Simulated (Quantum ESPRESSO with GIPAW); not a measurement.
# NH4Br: NMR parameters from first principles, part 2 of 2

Wanted: NMR shieldings for each site of NH4Br.

Quantum ESPRESSO with GIPAW; PBEsol.

So far. Step 2 (Ground state): It converged in 11 cycles to an estimated accuracy of 2e-11 Ry, on 9 irreducible k-points.

**3. Shieldings (continued)**

Level of this step: DFT, PBEsol, plane-wave PAW (pslibrary 1.0.0 recipes), scalar-relativistic, GIPAW shieldings (Quantum ESPRESSO with GIPAW).

The f-sum rule is met to 0.048 of 36.6 (0.1 %). Converged shieldings require that this miss be small, but a small miss does not prove them. This build smooths some augmentation functions of the files as it reads them, which, it says, moves results; by how much was not measured here.

From the symmetric part of each tensor, with principal values σ11 ≤ σ22 ≤ σ33: σ_iso is their mean, the span is σ33 − σ11 and the skew 3(σ_iso − σ22)/span. (gipaw.x prints an anisotropy in another convention.)

```
site  atom no.  atoms in cell  σ_iso (ppm)  span (ppm)   skew
  Br         1              2         2417          46  -1.00
   N         3              2        173.3         3.9  -1.00
   H         5              8        13.81       25.09   0.98
```

The macroscopic shape term is switched off. For a spherical sample the valence susceptibility of this run would add about 8 ppm to every site, a rough estimate, since the susceptibility converges slowly and lacks part of the PAW terms. Differences within the crystal don't depend on it, but shieldings of different compounds can't be compared to better than a few ppm without it.

An axis of order three or more runs through Br and N, so two principal values coincide and the skew is ±1. In this run the largest span among the lighter atoms is that of H (site symmetry m), with principal values 5.38, 5.58 and 30.47 ppm. On H the most shielded direction lies along its short bond to N.

How the isotropic values are made up (ppm). The core part is that of the free atom's core; bare is the current of the smooth valence states; the last two are what the PAW spheres add to the diamagnetic and the paramagnetic current:

```
site    core  bare  reconstruction, dia  reconstruction, para
  Br  2720.2  98.1                340.7                -742.2
   N   235.2  28.4                  7.4                 -97.7
   H     0.0  12.8                  1.0                   0.0
```

81Br also has a quadrupolar coupling here. It is not given: on PAW files the efg job of this gipaw.x leaves out the augmentation charge of neighbouring atoms and can miss by tens of per cent.

**4. From shieldings to shifts**

A shielding is counted from the bare nucleus and a shift from a reference compound, with the opposite sign. A fitted line does better than one reference, as its slope takes up part of the functional's error. For ¹H and ⁷Li, with little paramagnetic shielding, slope and scatter come mostly from geometry, vibration and the shape term.

Shifts follow from reference lines fitted to measured solids with this functional and these files. 1H: δ = (29.71 − σ) / 1.204, zero at TMS, fitted to 11 measured values, from Ca(BH4)2, Ca(OH)2, CsH2PO4, LiBH4, LiH, MgH2, NaH, NaOH and NH4H2PO4, with a scatter of 0.61 ppm r.m.s., with σ taken with the shape term of a sphere (8.2 ppm here). Kinds of site that fitted badly were split off after the misses were seen, so the scatter is that of the points kept.

Covalently bonded atoms count as neighbours within 1.18 times the sum of their radii. Otherwise a cation's neighbours lie within 1.2 times its shortest bond (1.3 for large cations, each anion's radius taken off where they differ), and an anion's are the cations that count it.

```
site  atom no.  atoms in cell       surroundings  bonds (Å)  δ_iso (ppm)
  Br         1              2  accepts 4 H bonds      2.337            -
   N         3              2        bound to H4      1.050            -
   H         5              8         bound to N      1.050         6.42
```

Simulated spectrum, 1H MAS at 100 kHz, 20 T (851.5 MHz), lines broadened by 0.5 ppm; rigid lattice, with dipolar and J couplings left out: a single narrow line at 6.42 ppm.

**5. What the settings change**

Each row names what was changed: another mesh tests the sampling of the zone.

Changes of σ_iso (ppm) against the run above (PBEsol, cutoffs 65 and 390 Ry, mesh 3×3×4, 19 min). Times are CPU times of pw.x and gipaw.x together, on 4 MPI ranks of Arm Neoverse V1, shared host; on a shared host they are rough. A run is marked as doubtful where the f-sum miss passes 0.015 electrons, or that much for each three atoms in larger cells (with Tl, Pb, Hg, Bi or Sn a third of that, or a mesh spacing over 0.26 Å⁻¹), or where the susceptibility is unphysically large.

```
                run  CPU time  f-sum miss      Br      N      H
         mesh 4×4×6    51 min      0.0022   +29.5   +1.7  -0.02
mesh 2×2×2 (marked)    13 min         1.3  -396.0  -25.5  +0.09
```

The largest move is -396.0 ppm, on Br, from mesh 2×2×2.

**6. Summary of results**

```
1H shift                          : 6.42 ppm
15N shielding without shape term  : 173.3 ppm
81Br shielding without shape term : 2417 ppm
```

What this shows: 1H has one site (bound to N), with isotropic shift 6.42 ppm. Spans are less settled than isotropic values: that of Br goes from 45.7 to 52.6 ppm with mesh 4×4×6, so spans, skews and static patterns above are not converged. Going to mesh 4×4×6 changes no isotropic shielding by more than 29.6 ppm, a first measure of the error left in that respect. A higher cutoff was not carried through on these files. Hydrogen's values are less sure: spans of ¹H carry errors of some ppm on PAW files, the bulk susceptibility matters on its narrow scale, and it is treated as a fixed classical nucleus at 0 K. Groups such as NH4 often reorient fast at room temperature, which averages anisotropies and couplings that this rigid-lattice calculation keeps whole. This build of gipaw.x prints that it is not audited and that its numbers are no references by themselves. It also reports spline_ps as false although the input sets it; why was not traced.

[Banner, clock, file and message-heading lines were taken out of the pw.x and gipaw.x logs.]

[Logs are printed without paths, hosts, clocks, repeated set-up lines and the standing remarks that a program may print on its own settings, such as how far it seeks lower states.]

[Hosts, paths, dates, database ids (printed as entryN), source tags and the programs' standing remarks are cut or masked in the printed files.]

[Where no reference line passes its bar on scatter, no shift is given, so a measured shift of this compound may stand uncompared.]

[This study's Quantum ESPRESSO runs used a patched development version (8.0dev).]
